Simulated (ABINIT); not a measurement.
# CsH (Pm-3m): G0W0 in ABINIT against the exchange cutoff, part 2 of 2

How does the gap of CsH (Pm-3m) converge in the exchange cutoff?

ABINIT 10.8.3; LDA and many-body steps on it, plane waves. Known limits of the many-body steps: not at the basis limit; no spin-orbit coupling; coarse k mesh.

So far. Step 2 (Screening, 4×4×4 mesh, 27 bands, screening to 106.1 eV): Local fields lower ε∞ by 12 %. On a Γ-centred mesh this coarse the value itself is usually too large, while a short band sum pulls it down.

**5. 12.4 Ha**

Level of this step: G0W0 on LDA, plane waves, norm-conserving pseudopotentials (ABINIT).

The self-energy is evaluated for the states that the input lists, and the levels follow from it, in one-shot runs by the linearised quasiparticle equation.

Input file run.abi:

```
acell 3*1.0 Angstrom
rprim 
  3.818408540000 0.000000000000 0.000000000000
  0.000000000000 3.818408540000 0.000000000000
  0.000000000000 0.000000000000 3.818408540000
ntypat 2
znucl 55 1
natom 2
typat 1 2
xred 
  0.000000000000 0.000000000000 0.000000000000
  0.500000000000 0.500000000000 0.500000000000
pp_dirpath "pseudos"
pseudos "Cs.upf, H.upf"
ecut 31
ngkpt 4 4 4
nshiftk 1
shiftk 0 0 0
kptopt 1
chksymbreak 0
istwfk *1
occopt 1
irdwfk 1
optdriver 4
nband 27
gwcalctyp 0
ecutsigx 12.4
symsigma 1
nkptgw 3
kptgw 
  0.5000000000 0.5000000000 0.5000000000
  0.5000000000 0.0000000000 0.0000000000
  0.0000000000 0.0000000000 0.0000000000
bdgw 
  2 8
  3 7
  2 7
ecuteps 3.9
irdscr 1
ppmodel 1
indata_prefix "in"
outdata_prefix "out"
tmpdata_prefix "tmp"
```

The run is started by

```console
OMP_NUM_THREADS=1 mpirun -n 4 abinit run.abi > log
```

Log:

```text
.Version 10.8.3 of ABINIT. v10.8.2 released Aug 2026.

 Symmetries : space group Pm -3 m (#221); Bravais cP (primitive cubic)
[... echo of the input left out ...]
== DATASET  1 ==================================================================
-   mpi_nproc: 4, omp_nthreads: 1 (-1 if OMP is not activated)

--- !DatasetInfo
iteration_state: {dtset: 1, }
dimensions: {natom: 2, nkpt: 10, mband: 27, nsppol: 1, nspinor: 1, nspden: 1, mpw: 3136, }
cutoff_energies: {ecut:  31.0, pawecutdg:  -1.0, }
[...]
Band     E0 <VxcDFT>   SigX SigC(E0)      Z dSigC/dE  Sig(E)    E-E0       E
[...]
6   5.759  -8.498  -3.789  -3.040   0.824  -0.214  -7.123   1.375   7.133
        7   5.759  -8.498  -3.789  -3.040   0.824  -0.214  -7.123   1.375   7.133

== END DATASET(S) ==============================================================
================================================================================

 -outvars: echo values of variables after computation  --------
           etotal      0.0000000000E+00
            nband          27
             nkpt          10
          spgroup         221
 [... the other variables as echoed above ...]

 Calculation completed.
```

The job ended after 3.5 s (4 MPI ranks of Arm Neoverse V2, shared host; peak memory 0.46 GiB).

This step gave:

- G0W0 gap on the points computed: 4.237 eV
- starting gap on the mesh: 2.297 eV
- k of the valence top: 0.5, 0.5, 0.5
- k of the conduction bottom: 0.5, 0, 0
- least direct G0W0 gap on the computed points: 4.369 eV

The gap on the mesh goes from 2.30 eV to 4.24 eV, a correction of +1.94 eV.

**6. 21.7 Ha**

Changes to run.abi since step 5:

```diff
@@ -26,3 +26,3 @@
 gwcalctyp 0
-ecutsigx 12.4
+ecutsigx 21.7
 symsigma 1
```

Log:

```text
.Version 10.8.3 of ABINIT. v10.8.2 released Aug 2026.

 Symmetries : space group Pm -3 m (#221); Bravais cP (primitive cubic)
[... echo of the input left out ...]
== DATASET  1 ==================================================================
-   mpi_nproc: 4, omp_nthreads: 1 (-1 if OMP is not activated)

--- !DatasetInfo
iteration_state: {dtset: 1, }
dimensions: {natom: 2, nkpt: 10, mband: 27, nsppol: 1, nspinor: 1, nspden: 1, mpw: 3136, }
cutoff_energies: {ecut:  31.0, pawecutdg:  -1.0, }
[...]
Band     E0 <VxcDFT>   SigX SigC(E0)      Z dSigC/dE  Sig(E)    E-E0       E
[...]
6   5.759  -8.498  -3.789  -3.040   0.824  -0.214  -7.123   1.375   7.133
        7   5.759  -8.498  -3.789  -3.040   0.824  -0.214  -7.123   1.375   7.133

== END DATASET(S) ==============================================================
================================================================================

 -outvars: echo values of variables after computation  --------
           etotal      0.0000000000E+00
            nband          27
             nkpt          10
          spgroup         221
 [... the other variables as echoed above ...]

 Calculation completed.
```

Wall time 3.6 s (4 MPI ranks); peak memory 0.53 GiB.

This step gave:

```yaml
g0w0_gap_on_the_points_computed: 4.237 eV
starting_gap_on_the_mesh: 2.297 eV
k_of_the_valence_top: 0.5, 0.5, 0.5
k_of_the_conduction_bottom: 0.5, 0, 0
least_direct_g0w0_gap_on_the_computed_points: 4.37 eV
```

Against the run before, the gap moves by +0.000 eV.

**7. 31 Ha**

Changes to run.abi since step 6:

```diff
@@ -26,3 +26,3 @@
 gwcalctyp 0
-ecutsigx 21.7
+ecutsigx 31
 symsigma 1
```

Log:

```text
.Version 10.8.3 of ABINIT. v10.8.2 released Aug 2026.

 Symmetries : space group Pm -3 m (#221); Bravais cP (primitive cubic)
[... echo of the input left out ...]
== DATASET  1 ==================================================================
-   mpi_nproc: 4, omp_nthreads: 1 (-1 if OMP is not activated)

--- !DatasetInfo
iteration_state: {dtset: 1, }
dimensions: {natom: 2, nkpt: 10, mband: 27, nsppol: 1, nspinor: 1, nspden: 1, mpw: 3136, }
cutoff_energies: {ecut:  31.0, pawecutdg:  -1.0, }
[...]
Band     E0 <VxcDFT>   SigX SigC(E0)      Z dSigC/dE  Sig(E)    E-E0       E
[...]
6   5.759  -8.498  -3.789  -3.040   0.824  -0.214  -7.123   1.375   7.133
        7   5.759  -8.498  -3.789  -3.040   0.824  -0.214  -7.123   1.375   7.133

== END DATASET(S) ==============================================================
================================================================================

 -outvars: echo values of variables after computation  --------
           etotal      0.0000000000E+00
            nband          27
             nkpt          10
          spgroup         221
 [... the other variables as echoed above ...]

 Calculation completed.
```

Elapsed: 3.7 s, on 4 MPI ranks; peak memory 0.58 GiB.

Numbers from this step:

```yaml
g0w0_gap_on_the_points_computed: 4.237 eV
starting_gap_on_the_mesh: 2.297 eV
k_of_the_valence_top: 0.5, 0.5, 0.5
k_of_the_conduction_bottom: 0.5, 0, 0
least_direct_g0w0_gap_on_the_computed_points: 4.37 eV
```

Against the run before, the gap moves by +0.000 eV.

**8. The runs together**

Times are wall times on 4 MPI ranks of Arm Neoverse V2, shared host, good to a factor of about two. A run's time includes the screening step that it read.

| run | mesh | bands | screening cutoff (eV) | DFT gap (eV) | gap on the mesh (eV) | direct (eV) | ε∞ used | time |
| --- | --- | --- | --- | --- | --- | --- | --- | --- |
| 3.1 Ha | 4×4×4 | 27 | 106.1 | 2.297 | 4.223 | 4.348 | 3.82 | 6.3 s |
| 6.2 Ha | 4×4×4 | 27 | 106.1 | 2.297 | 4.233 | 4.359 | 3.82 | 7.1 s |
| 12.4 Ha | 4×4×4 | 27 | 106.1 | 2.297 | 4.237 | 4.369 | 3.82 | 7.1 s |
| 21.7 Ha | 4×4×4 | 27 | 106.1 | 2.297 | 4.237 | 4.370 | 3.82 | 7.3 s |
| 31 Ha | 4×4×4 | 27 | 106.1 | 2.297 | 4.237 | 4.370 | 3.82 | 7.4 s |

**9. Results**

```
3.1 Ha       : 4.223 eV
6.2 Ha       : 4.233 eV
12.4 Ha      : 4.237 eV
21.7 Ha      : 4.237 eV
31 Ha        : 4.237 eV
known limits : not at the basis limit; no spin-orbit coupling; coarse k mesh
```

The setting moved: exchange cutoff. From 3.1 Ha to 31 Ha the gap moves by +0.01 eV. It holds to 0.03 eV from 3.1 Ha on. Bands and screening cutoff are coupled, so a series along one setting does not show full convergence. Below the screening cutoff the correlation part is cut too. Bands and cutoff are finite, so the gap is not at the basis limit. The miss can reach some tenths of an eV and take either sign; the mesh is an error of its own. In the G0W0 runs levels were corrected at 3 k points alone, so a gap called «on the mesh» is the least over those, and an edge elsewhere would be missed. The 4×4×4 mesh is coarse for this cell, which bears on the long-range parts of exchange and screening. The many-body steps are scalar-relativistic: spin-orbit coupling is not in them.

[Paths, hosts, dates, memory and timing lines, banners, echoed tables and standing remarks are left out of the program output.]

[Logs are printed without paths, hosts, clocks, repeated set-up lines and the standing remarks that a program may print on its own settings, such as how far it seeks lower states.]

[Runs of the session that timed out or met a known fault of the program may be left out.]

[Hosts, paths, dates, database ids (printed as entryN), source tags and the programs' standing remarks are cut or masked in the printed files.]

[G0W0 gaps are taken among the corrected bands and points alone; a level outside them can change the order at an edge.]

[Where the unnamed code stands beside ABINIT at settings called matched, ABINIT's density can come from a denser mesh and the files from another edition; pairs whose starting gaps differed by over 0.03 eV were left out, so agreement reads better than it is.]
